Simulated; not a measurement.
# The (311) face of bcc Na (18-atom slab): surface electronic structure

Aim: the bands that angle-resolved photoemission would see on the (311) face of bcc Na (18-atom slab), and the vacuum level.

Method: DFT, PBE, plane-wave PAW, default files, scalar-relativistic, in the first sound run; inputs show where later runs differ.

The database entry behind the starting cell differs from later determinations by our own check (0.1 to 0.3 % short, probably kX units), so it need not match the best structure at ambient conditions.

## Step 1: Starting point

It takes space group Im-3m (No. 229, cubic). The conventional cell has a = 4.282 Å, b = 4.282 Å, c = 4.282 Å, α = 90.00°, β = 90.00°, γ = 90.00°. Nearest to Na lie 8 Na at 3.71 Å.

Coordinates:

```cif
data_structure
_symmetry_space_group_name_H-M 'Im-3m'
_symmetry_Int_Tables_number 229
_cell_length_a 4.2820
_cell_length_b 4.2820
_cell_length_c 4.2820
_cell_angle_alpha 90.000
_cell_angle_beta 90.000
_cell_angle_gamma 90.000
_cell_volume 78.51
loop_
_atom_site_label
_atom_site_type_symbol
_atom_site_symmetry_multiplicity
_atom_site_Wyckoff_symbol
_atom_site_fract_x
_atom_site_fract_y
_atom_site_fract_z
_atom_site_occupancy
Na1 Na 2 a 0.00000 0.00000 0.00000 1
```

## Step 2: The crystal that the slab is cut from

The crystal itself, as given and without relaxation, is the reference for what the surface changes.

File input.yaml:

```yaml
crystal:
  lattice:
    - [-2.141, 2.141, 2.141]
    - [2.141, -2.141, 2.141]
    - [2.141, 2.141, -2.141]
  atoms:
    - { symbol: Na, position: [0.0, 0.0, 0.0] }
kpoints:
  mp_grid: { grid: [14, 14, 14] }
scf:
  occupations: { method: fermi_dirac, width: 0.05 }
  n_extra_bands: 12
hamiltonian:
  xc: pbe
  pseudopotentials: { kind: paw }
output:
  forces: true
  stress: true
  dos:
    projected: true
    de: 0.05
    e_range: [-30, 12]
    nscf_kmesh: { grid: [18, 18, 18] }
```

Started as:

```bash
$ dft run input.yaml --threads 4 --pin off --max-ram 14336MiB --backend cpu --events-out ev --progress --plain --runs-dir out
```

Numbers of over 12 decimals in the logs are rounded to 6 here.

Log:

```text
scf.n_extra_bands = 12 over 5 filled bands (N_el = 9.0): the run solves 17 bands
Engine: dft, aarch64-unknown-linux-gnu
Pseudopotentials: kind: paw
Pseudopotential: Na, paw, valence charge 9, recommended cutoff 420 eV (normal), Na.paw
Functional definition: PBE
  parameter kappa = 0.804
  parameter beta = 0.066725
  exchange = pbe_x(kappa = kappa, mu = beta*pi^2/3)
  correlation = pbe_c(beta = beta)
Crystal: 1 atoms, lattice volume = 39.256 Å³
Basis set: ecut = 420 eV, 767 PW (Γ), exchange–correlation on 50×50×50 points (8 copies of the dense FFT grid, shifted against one another)
Bands: 17, of which v1, the nominal top of the filled ones, is band 5 counted from 1 (4 counted from 0)
Symmetry: 48 space group operations
Space group: Im-3m (ITA 229), of the structure as read, at distance tolerance 3.4e-5 Å
k-points: 104 of 2744
Non-local potential: Na, projectors of the file, l = 0: 3, l = 1: 2, l = 2: 1
PAW form: soft (Blöchl's): semilocal exchange-correlation on the pseudo side does not see the compensation charge
PAW one-centre angular grid: Na, 110 points (default); XC on 64 Gauss nodes
Initial density: superposition of atomic densities (neutral atoms: chi_scale 0, normalization atom), corrected by the library's trained network
Initial wavefunctions: pseudopotential atomic-orbital guess
Functional: x = pbe(κ = 0.804, μ = 0.219515), c = pbe(β = 0.066725)
SCF iter   1: F=—  HF=-1486.414981 eV  |F-HF|=—  |Δ(HF+E_count)|=         —  Δρ=4.32e-4  dr2=3.60e-5  ethr=1.77e-3  ⟨swp⟩=6.2  Hψ=9101  notcnv=0  defer=336
preconditioner: auto → Kerker (q_TF=auto, 2.134 Å⁻¹)  [metal: Δε(μ)=0.079 eV  Ē_g=14.800 eV  σ=0.050 eV  W_gap=0.37  n_scr=12 (ndim 8)  ℏωp=5.9 eV  f_vac=0.000  D(μ)=0.59/eV (n_scr^D=0)]
SCF iter   2: F=—  HF=-1486.414919 eV  |F-HF|=—  |Δ(HF+E_count)|=   6.18e-5  Δρ=1.29e-4  dr2=5.07e-6  ethr=4.00e-7  ⟨swp⟩=2.1  Hψ=3131  notcnv=0  defer=452
SCF iter   3: F=—  HF=-1486.414940 eV  |F-HF|=—  |Δ(HF+E_count)|=   2.16e-5  Δρ=7.00e-5  dr2=1.92e-6  ethr=5.63e-8  ⟨swp⟩=2.5  Hψ=1537  notcnv=0  defer=452
SCF iter   4: F=—  HF=-1486.414945 eV  |F-HF|=—  |Δ(HF+E_count)|=   4.27e-6  Δρ=2.47e-5  dr2=2.72e-7  ethr=2.13e-8  ⟨swp⟩=1.5  Hψ=1222  notcnv=0  defer=452
iter 5 did not close the SCF: its close was put off for the readings that it lacked (scf_convergence_deferred on its scf_iter line)
SCF iter   5: F=-1486.414945 eV  HF=-1486.414945 eV  |F-HF|=2.36e-8  |Δ(HF+E_count)|=   1.03e-7  Δρ=9.61e-6  dr2=1.84e-8  ethr=3.03e-9  ⟨swp⟩=2.5  Hψ=1641  notcnv=0  defer=452
SCF iter   6: F=-1486.414945 eV  HF=-1486.414945 eV  |F-HF|=4.55e-11  |Δ(HF+E_count)|=   1.01e-8  Δρ=1.17e-6  dr2=4.52e-10  ethr=2.04e-10  ⟨swp⟩=5.9  Hψ=7514  notcnv=0
SCF 1 converged in 6 iterations: F = -1486.414945 eV  dr2 = 4.52e-10
  greatest PAW one-centre occupation: 0.999 electrons in one spin orbital (limit 2), on the Na atom at site 0 (counted from 0), in its partial waves of l = 0
NSCF: frozen V_eff on 195 k-points
SCF converged after 6 iterations
Free energy (F): -1486.414945 eV
Harris-Foulkes:  -1486.414945 eV  (|F-HF|=4.55e-11)
Internal energy: -1486.410378 eV  (E = F + TS)
E sigma→0 (E₀):  -1486.412662 eV
Entropy (-TS):   -0.004567 eV (-4.567 meV/atom)
Fermi energy:    1.480192 eV
--- Per-component energies (eV) ---
  E_band       = -243.559708
  E_kinetic    = 120.034457
  E_local      = -1459.309420  (includes V_loc(G=0)·N_el)
  E_nonlocal   = 115.068167
  E_hartree    = 534.871748
  E_xc         = -38.264768
  E_vxc        = -49.162096  (∫ρ·V_xc dr)
  E_paw        = -263.166273  (= ΣΔE_a)
  E_vpaw       = -39.935076  (= ΣTr[D̂ρ^β])
  E_aug_tail   = -0.000034  (compensation charges beyond the density's cutoff)
  E_ewald      = -495.644254
  E_smearing   = -0.004567  (= −TS)
  E_closure    = 0.000000  (closes the sum)
  Σ components = -1486.414945   (vs F -1486.414945, Δ=0.00e0)
--- Forces (eV/Å), atoms counted from 1 ---
  atom   1  Na     0.00000000    -0.00000000     0.00000000
  max |Σ_I F_I| component: 2.36e-32 eV/Å
--- Stress (GPa, compression-positive) ---
       -0.418141      -0.000000      -0.000000
        0.000000      -0.418141       0.000000
       -0.000000       0.000000      -0.418141
  P = ⅓ Tr σ = -0.4181 GPa (-4.181 kbar)
--- Band table (eV; the first three rows and the last of 104) ---
  k-point 0: bands = [... 1 lower, -23.4453, -23.4453, -23.4453, -1.6545, 12.8661, 12.8661, 12.8661, 13.8352, ... 8 higher]
  k-point 1: bands = [... 1 lower, -23.4468, -23.4458, -23.4453, -1.5683, 11.7000, 12.3104, 12.4923, 13.1091, ... 8 higher]
  k-point 2: bands = [... 1 lower, -23.4508, -23.4472, -23.4453, -1.3103, 9.8865, 11.4935, 11.8710, 12.2981, ... 8 higher]
  k-point 103: bands = [... 1 lower, -23.4665, -23.4665, -23.4665, 5.9302, 5.9302, 6.2045, 6.2045, 6.2045, ... 8 higher]
```

The job ended after 3.5 s (4 threads of Arm Neoverse N1, shared host; peak memory 0.3 GiB).

In the SCF lines HF is the Harris–Foulkes energy and dr2 the Hartree energy of the density residual, in eV; the loop may stop once dr2 is under the threshold and the program's other checks hold. Hψ counts applications of the Hamiltonian.

This step gave:

* free energy: -1486.4149 eV
* energy at zero smearing: -1486.4127 eV
* smearing term TS: 0.004567 eV
* Fermi energy: 1.480 eV
* symmetry operations: 48
* pressure: -0.4181 GPa
* zero of energy: Fermi level
* share of occupied states in no projected shell: 0.0054 of the occupied states in the window
* DOS at the Fermi level: 0.4895 states/eV/cell

Maxima picked by a test of local sharpness, so broad peaks and shoulders can be missing; peaks within 0.45 eV of a curve's cut are left out. Valence peaks, by row:

| photon energy (eV) | binding energy (eV) | height (% of the maximum within 13 eV) | main shell | its share (%) |
| --- | --- | --- | --- | --- |
| 21.2 | 0.35 | 100 | Na 3s | 95.95 |
| 60 | 24.95 | 43254 | Na 2p | 100 |
| 60 | 0.35 | 100 | Na 3s | 82.38 |
| 400 | 24.95 | 18888 | Na 2p | 100 |
| 400 | 0.4 | 100 | Na 3s | 92.92 |
| 1487 | 24.95 | 5547 | Na 2p | 99.99 |
| 1487 | 0.4 | 100 | Na 3s | 97.89 |
| 8048 | 24.95 | 1106 | Na 2p | 99.96 |
| 8048 | 0.4 | 100 | Na 3s | 99.58 |

The spectra weight each projected shell by its atomic cross section (Dirac–Hartree–Slater) and angular factor, for unpolarised light with the analyser at 54.7° from the beam. Broadening, on top of any smearing of the DOS itself: a Gaussian of 0.3 eV and a Lorentzian of 0.05 eV plus 0.03 times the binding energy (full widths), Fermi edge at 300 K. Curves are cut 10 eV under the photon energy, above any shell that the free atom's threshold puts out of reach, or at the lower edge of the window: 11.2 eV at 21.2 eV, 26.5 eV at 60 eV, 26.5 eV at 400 eV, 26.5 eV at 1486.7 eV and 26.5 eV at 8047.8 eV. Dipole terms alone, which is rough above 3 keV; no background, satellites or final-state effects.

How the area divides among the shells (%):

| shell | 21.2 eV | 60 eV | 400 eV | 1486.7 eV | 8047.8 eV |
| --- | --- | --- | --- | --- | --- |
| Na 3s | 98.0 | 0.3 | 0.9 | 3.0 | 13.8 |
| Na 2p | 0.0 | 99.7 | 99.1 | 96.9 | 86.2 |
| Na 3p* | 2.0 | 0.0 | 0.0 | 0.0 | 0.0 |

At the Fermi level the DOS is 0.49 states/eV a cell.

## Step 3: Relaxation

System of this step: Na. The cell holds 18 atoms: 18 Na. Its edges and angles: a = 6.056 Å, b = 13.541 Å, c = 26.974 Å, α = 90.0°, β = 90.0°, γ = 132.1°. It derives from Na. How the cell was made: stoichiometric; both faces alike. Regions: L1, 1 atom (1 Na); L2, 1 atom (1 Na); L3, 1 atom (1 Na); mid, 6 atoms (6 Na); rest, 9 atoms (9 Na). Vacuum lies along c.

Levels and vacuum steps follow bond lengths, so the atoms are relaxed first. 6 atoms are held to stand for the bulk.

File input.yaml:

```yaml
crystal:
  lattice:
    - [6.0556624741, 0.0, 0.0]
    - [-9.0834937111, 10.0421801418, 0.0]
    - [0.0, 0.0, 26.9741084086]
  atoms:
    - { symbol: Na, position: [0.340909091, 0.893939394, 0.703419298] }
    - { symbol: Na, position: [0.795454545, 0.53030303, 0.679487616] }
    - { symbol: Na, position: [0.25, 0.166666667, 0.655555934] }
    - { symbol: Na, position: [0.704545455, 0.803030303, 0.631624252] }
    - { symbol: Na, position: [0.159090909, 0.439393939, 0.60769257] }
    - { symbol: Na, position: [0.613636364, 0.075757576, 0.583760888] }
    - { symbol: Na, position: [0.068181818, 0.712121212, 0.559829205] }
    - { symbol: Na, position: [0.522727273, 0.348484848, 0.535897523] }
    - { symbol: Na, position: [0.977272727, 0.984848485, 0.511965841] }
    - { symbol: Na, position: [0.431818182, 0.621212121, 0.488034159] }
    - { symbol: Na, position: [0.886363636, 0.257575758, 0.464102477] }
    - { symbol: Na, position: [0.340909091, 0.893939394, 0.440170795] }
    - { symbol: Na, position: [0.795454545, 0.53030303, 0.416239112] }
    - { symbol: Na, position: [0.25, 0.166666667, 0.39230743] }
    - { symbol: Na, position: [0.704545455, 0.803030303, 0.368375748] }
    - { symbol: Na, position: [0.159090909, 0.439393939, 0.344444066] }
    - { symbol: Na, position: [0.613636364, 0.075757576, 0.320512384] }
    - { symbol: Na, position: [0.068181818, 0.712121212, 0.296580702] }
kpoints:
  mp_grid: { grid: [8, 8, 1] }
scf:
  occupations: { method: fermi_dirac, width: 0.05 }
  n_extra_bands: 14
hamiltonian:
  xc: pbe
  pseudopotentials: { kind: paw }
output:
  forces: true
  write_potential: true
  volumetric_format: []
relax:
  f_tol: 0.03
  max_steps: 45
  constraints: [{ sites: [6, 7, 8, 9, 10, 11] }]
```

Log:

```text
[...]
Crystal: 18 atoms, lattice volume = 1640.351 Å³
Basis set: ecut = 420 eV, 32153 PW (Γ), exchange–correlation on 90×192×384 points (8 copies of the dense FFT grid, shifted against one another)
Bands: 95, of which v1, the nominal top of the filled ones, is band 81 counted from 1 (80 counted from 0)
Symmetry: 4 space group operations
[...]
k-points: 21 of 64
[...]
SCF iter   1: F=—  HF=-26753.627640 eV  |F-HF|=—  |Δ(HF+E_count)|=         —  Δρ=8.48e-4  dr2=1.39e-1  ethr=1.77e-3  ⟨swp⟩=13.0  Hψ=10762  notcnv=0  defer=3
[...]
SCF iter   6: F=-26753.609159 eV  HF=-26753.609159 eV  |F-HF|=3.93e-8  |Δ(HF+E_count)|=   1.14e-6  Δρ=1.95e-6  dr2=2.17e-7  ethr=2.22e-9  ⟨swp⟩=10.3  Hψ=14637  notcnv=0
SCF 1 converged in 6 iterations: F = -26753.609159 eV  dr2 = 2.17e-7
  Residual-converged pass: ⟨swp⟩=1.4  Hψ=2091  notcnv=0  max |occ|·‖R‖ = 7.0e-9 eV (tolerance 1.0e-8 eV)  dr2=2.17e-7  dr2_onsite=2.30e-9  max |Δocc| = 4.9e-12
[...]
relax step   1: F+E_penalty+E_count = -26753.60915916 eV  Δ(F+E_penalty+E_count) = +0.000e0 eV  max|allowed force component| = 9.107e-2 eV/Å  Δτ_max = 0.0000 Å  (6 SCF iters, dr2 threshold 2.25e-5 eV, accepted)
[...]
iter 1 solved again at ethr=2.15e-6 eV; its pass at ethr=3.10e-3 eV (dr2=3.48e-3 eV) is discarded
[...]
SCF iter   5: F=-26753.628422 eV  HF=-26753.628422 eV  |F-HF|=4.35e-8  |Δ(HF+E_count)|=   5.18e-8  Δρ=2.03e-6  dr2=5.70e-8  ethr=6.17e-11  ⟨swp⟩=10.9  Hψ=12591  notcnv=0
SCF 2 converged in 5 iterations: F = -26753.628422 eV  dr2 = 5.70e-8
relax step   2: F+E_penalty+E_count = -26753.62842209 eV  Δ(F+E_penalty+E_count) = -1.926e-2 eV  max|allowed force component| = 8.095e-2 eV/Å  Δτ_max = 0.0530 Å  (5 SCF iters, accepted)
SCF iter   1: F=—  HF=-26753.679798 eV  |F-HF|=—  |Δ(HF+E_count)|=         —  Δρ=4.12e-4  dr2=2.83e-2  ethr=2.02e-4  ⟨swp⟩=6.4  Hψ=6009  notcnv=0  defer=32
[...]
SCF iter   7: F=-26753.680015 eV  HF=-26753.680015 eV  |F-HF|=3.99e-9  |Δ(HF+E_count)|=   7.43e-8  Δρ=3.83e-7  dr2=1.33e-8  ethr=6.17e-11  ⟨swp⟩=10.4  Hψ=12174  notcnv=0
SCF 3 converged in 7 iterations: F = -26753.680015 eV  dr2 = 1.33e-8
relax step   3: F+E_penalty+E_count = -26753.68001542 eV  Δ(F+E_penalty+E_count) = -5.159e-2 eV  max|allowed force component| = 2.864e-2 eV/Å  Δτ_max = 0.1932 Å  (7 SCF iters, accepted)
[...]
relax step   4: F+E_penalty+E_count = -26753.69971416 eV  Δ(F+E_penalty+E_count) = -1.970e-2 eV  max|allowed force component| = 1.454e-2 eV/Å  Δτ_max = 0.1959 Å  (7 SCF iters, accepted)
SCF iter   1: F=—  HF=-26753.700713 eV  |F-HF|=—  |Δ(HF+E_count)|=         —  Δρ=1.15e-4  dr2=1.04e-3  ethr=2.19e-5  ⟨swp⟩=3.2  Hψ=3329  notcnv=0  defer=32
[...]
SCF iter   5: F=-26753.700823 eV  HF=-26753.700823 eV  |F-HF|=4.59e-9  |Δ(HF+E_count)|=   9.95e-8  Δρ=2.51e-6  dr2=9.81e-8  ethr=6.17e-11  ⟨swp⟩=10.5  Hψ=13005  notcnv=0
SCF 5 converged in 5 iterations: F = -26753.700823 eV  dr2 = 9.81e-8
[...]
relax step   5: F+E_penalty+E_count = -26753.70082279 eV  Δ(F+E_penalty+E_count) = -1.109e-3 eV  max|allowed force component| = 1.369e-2 eV/Å  Δτ_max = 0.0403 Å  (5 SCF iters, accepted)
NSCF: frozen V_eff on 21 k-points
the band table was solved once a step of the walk had ended and its energy, with any forces and stress, was formed, with the checks that follow a solve (10033 applications of the Hamiltonian). They found nothing against the state; the energy, forces and stress were not computed again (output.eigenvalues in the input reference)
WARN: The output density's exchange-correlation potential varies sharply where the density is thin. Do not read a vacuum level from v_tot or v_xc, or from such a field of the output density. On a cell that repeats whose density bears no net charge and no dipole along the vacuum's axis use v_es (v_loc + v_h of the components); under efield.dipole_correction with no amplitude use v_es + v_field, which holds any externa [...]
SCF converged after 5 iterations
Free energy (F): -26753.700823 eV
[...]
Internal energy: -26753.619186 eV  (E = F + TS)
E sigma→0 (E₀):  -26753.660004 eV
Entropy (-TS):   -0.081637 eV (-4.535 meV/atom)
Fermi energy:    -0.826707 eV
[...]
--- Forces (eV/Å), atoms counted from 1 ---
  atom   1  Na    -0.00000000    -0.00630235     0.01199285
  atom   2  Na    -0.00000000    -0.00117903    -0.00195095
  atom   3  Na     0.00000000     0.00152825     0.00010189
  atom   4  Na    -0.00000000    -0.00190202    -0.00088763
  atom   5  Na    -0.00000000    -0.00681807    -0.00216583
  atom   6  Na     0.00000000     0.01369229    -0.01071189
  atom   7  Na     0.00000000     0.01150423    -0.05075694
  atom   8  Na    -0.00000000    -0.00852163     0.01690000
  atom   9  Na    -0.00000000    -0.01043840    -0.04032847
  atom  10  Na     0.00000000     0.01043840     0.04032847
  atom  11  Na     0.00000000     0.00852163    -0.01690000
  atom  12  Na    -0.00000000    -0.01150423     0.05075694
  atom  13  Na    -0.00000000    -0.01369229     0.01071189
  atom  14  Na     0.00000000     0.00681807     0.00216583
  atom  15  Na     0.00000000     0.00190202     0.00088763
  atom  16  Na    -0.00000000    -0.00152825    -0.00010189
  atom  17  Na     0.00000000     0.00117903     0.00195095
  atom  18  Na     0.00000000     0.00630235    -0.01199285
  max |Σ_I F_I| component: 1.04e-17 eV/Å
--- Band table (eV; the first three rows and the last of 21) ---
  k-point 0: bands = [... 77 lower, -1.7529, -1.7128, -1.0658, -0.7743, -0.7037, 0.0380, 0.3405, 0.3687, ... 10 higher]
  k-point 1: bands = [... 77 lower, -1.9315, -1.3643, -1.0903, -1.0116, -0.3676, 0.0293, 0.1070, 0.2089, ... 10 higher]
  k-point 2: bands = [... 77 lower, -1.5063, -1.3764, -1.0438, -0.8410, -0.2212, 0.0056, 0.1025, 0.1723, ... 10 higher]
  k-point 20: bands = [... 77 lower, -1.7513, -1.3808, -1.3328, -1.1983, -0.9061, -0.7846, -0.7278, -0.6360, ... 10 higher]
--- Relaxed structure (5 steps of the walk, 5 accepted, 0 SCFs on fresh bases) ---
  F+E_penalty+E_count = -26753.70082279 eV   max|allowed force component| = 1.369e-2 eV/Å
  atoms:
    - { symbol: Na, position: [0.380372, 0.920248, 0.688809] }
    - { symbol: Na, position: [0.812973, 0.541982, 0.671417] }
    - { symbol: Na, position: [0.236214, 0.157476, 0.648971] }
    - { symbol: Na, position: [0.679343, 0.786229, 0.630176] }
    - { symbol: Na, position: [0.130157, 0.420104, 0.607964] }
    - { symbol: Na, position: [0.606498, 0.070999, 0.575396] }
    - { symbol: Na, position: [0.068182, 0.712121, 0.559829205] }
    - { symbol: Na, position: [0.522727, 0.348485, 0.535897523] }
    - { symbol: Na, position: [0.977273, 0.984848485, 0.511965841] }
    - { symbol: Na, position: [0.431818, 0.621212, 0.488034159] }
    - { symbol: Na, position: [0.886364, 0.257576, 0.464102477] }
    - { symbol: Na, position: [0.340909, 0.893939394, 0.440171] }
    - { symbol: Na, position: [0.802592, 0.535062, 0.424604] }
    - { symbol: Na, position: [0.278934, 0.185956, 0.392036] }
    - { symbol: Na, position: [0.729748, 0.819832, 0.369824] }
    - { symbol: Na, position: [0.172877, 0.448584, 0.351029] }
    - { symbol: Na, position: [0.596117, 0.064078, 0.328583] }
    - { symbol: Na, position: [0.028719, 0.685812, 0.311191] }
```

Run time: 7.3 min. Hardware: 4 threads; peak memory 4.5 GiB; 29 min of CPU time.

Relaxation path:

| step | energy less that of the first step (eV) | largest force component (eV/Å) |
| --- | --- | --- |
| 1 | 0.0000 | 0.0911 |
| 2 | -0.0193 | 0.0809 |
| 3 | -0.0709 | 0.0286 |
| 4 | -0.0906 | 0.0145 |
| 5 | -0.0917 | 0.0137 |

The run keeps the 4 symmetry operations that it works with, so distortions that break them were not tested.

The atoms that moved most (Å):

| atom | dx | dy | dz | length |
| --- | --- | --- | --- | --- |
| Na18 | 0.000 | -0.264 | 0.394 | 0.474 |
| Na1 | 0.000 | 0.264 | -0.394 | 0.474 |
| Na17 | 0.000 | -0.117 | 0.218 | 0.247 |
| Na2 | 0.000 | 0.117 | -0.218 | 0.247 |
| Na13 | 0.000 | 0.048 | 0.226 | 0.231 |
| Na6 | 0.000 | -0.048 | -0.226 | 0.231 |
| Na16 | 0.000 | 0.092 | 0.178 | 0.200 |
| Na3 | 0.000 | -0.092 | -0.178 | 0.200 |

The relaxed structure:

```cif
data_structure
_symmetry_space_group_name_H-M 'P 1'
_symmetry_Int_Tables_number 1
_cell_length_a 6.0557
_cell_length_b 13.5409
_cell_length_c 26.9741
_cell_angle_alpha 90.000
_cell_angle_beta 90.000
_cell_angle_gamma 132.130
_cell_volume 1640.35
loop_
_atom_site_label
_atom_site_type_symbol
_atom_site_fract_x
_atom_site_fract_y
_atom_site_fract_z
_atom_site_occupancy
Na1 Na 0.38037 0.92025 0.68881 1
Na2 Na 0.81297 0.54198 0.67142 1
Na3 Na 0.23621 0.15748 0.64897 1
Na4 Na 0.67934 0.78623 0.63018 1
Na5 Na 0.13016 0.42010 0.60796 1
Na6 Na 0.60650 0.07100 0.57540 1
Na7 Na 0.06818 0.71212 0.55983 1
Na8 Na 0.52273 0.34848 0.53590 1
Na9 Na 0.97727 0.98485 0.51197 1
Na10 Na 0.43182 0.62121 0.48803 1
Na11 Na 0.88636 0.25758 0.46410 1
Na12 Na 0.34091 0.89394 0.44017 1
Na13 Na 0.80259 0.53506 0.42460 1
Na14 Na 0.27893 0.18596 0.39204 1
Na15 Na 0.72975 0.81983 0.36982 1
Na16 Na 0.17288 0.44858 0.35103 1
Na17 Na 0.59612 0.06408 0.32858 1
Na18 Na 0.02872 0.68581 0.31119 1
```

Numbers from this step:

```
free energy               : -26753.7008 eV
energy at zero smearing   : -26753.6600 eV
smearing term TS          : 0.08164 eV
Fermi energy              : -0.8267 eV
symmetry operations       : 4
work function, upper face : 2.690 eV
work function, lower face : 2.690 eV
```

The relaxation ends 5.1 meV an atom lower, with a largest force component of 0.014 eV/Å on the free atoms.

(Continued in part 2 of 3.)

[Logs are printed without paths, hosts, clocks, repeated set-up lines and the standing remarks that a program may print on its own settings, such as how far it seeks lower states.]

[Hosts, paths, dates, database ids (printed as entryN), source tags and the programs' standing remarks are cut or masked in the printed files.]

[Maps of the electrostatic potential energy from the program leave out the sawtooth potential of an applied field or a dipole correction, so their vacuum need not be flat; work functions include it.]
